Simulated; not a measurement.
CoH3 (Pm-3m): the Drude term of Re ε in the infrared

Re ε of CoH3 (Pm-3m) at low photon energies is read from one computed spectrum; the carriers' damping was typed as γ = 0.03 eV.

It takes space group Pm-3m (No. 221, cubic). The conventional cell has a = 2.611 Å, b = 2.611 Å, c = 2.611 Å, α = 90.00°, β = 90.00°, γ = 90.00°. Around Co on site a lie 12 H at 1.85 Å. Around H on site c lie 4 Co at 1.85 Å and 8 H at 1.85 Å.

Method: PBE, independent particles, k-mesh 15×15×15 with interpolation inside its cells, Gaussian parameter 0.1 eV.

Launch of the response step: `dft run input.yaml --threads 2 --pin off --max-ram 5120MiB --backend cpu --events-out ev --progress --plain --runs-dir out`. The run took 32 s, on 2 threads of Arm Neoverse V1 (shared host).

```tsv
photon energy E (eV)	wavelength (µm)	Re ε
0.25	4.96	-291.4
0.30	4.13	-191.3
0.35	3.54	-130.6
0.40	3.10	-91.2
0.50	2.48	-45.6
0.60	2.07	?
0.70	1.77	-10.9
```

A Drude term over a constant background gives Re ε = ε_b − ωp²/(E² + γ²), linear in 1/(E² + γ²).

Working, on the rows shown:

| x = 1/(E² + γ²) (eV⁻²) | y = Re ε |
| --- | --- |
| 15.7729 | -291.4 |
| 11.0011 | -191.3 |
| 8.10373 | -130.6 |
| 6.21504 | -91.2 |
| 3.98565 | -45.6 |
| 2.03707 | -10.9 |

Means: x̄ = 7.8526, ȳ = -126.83. Σ(x − x̄)(y − ȳ) = -2554, Σ(x − x̄)² = 124.2. Slope = -2554 / 124.2 = -20.57; intercept = ȳ − slope · x̄ = 34.695. The line misses the rows shown by at most 3.7.

Problem. What does the fit predict for the withheld row, and how well does it do?

Solution. At x = 2.7709 the line gives y = -22.302. The run gave -22.5, so the interpolation is off by 0.2, 0.1 % of the range in the table.

Refitted with all rows, the slope is -20.56 and the intercept 34.624. These give ωp = √(−slope) = 4.53 eV, against 4.59 eV from the program's Fermi-surface sum, and a background ε_b = 34.6 from interband transitions. The values come from a sum over the points of one k-mesh and carry its error, which is largest for Fermi-surface quantities.

[Logs are printed without paths, hosts, clocks, repeated set-up lines and the standing remarks that a program may print on its own settings, such as how far it seeks lower states.]
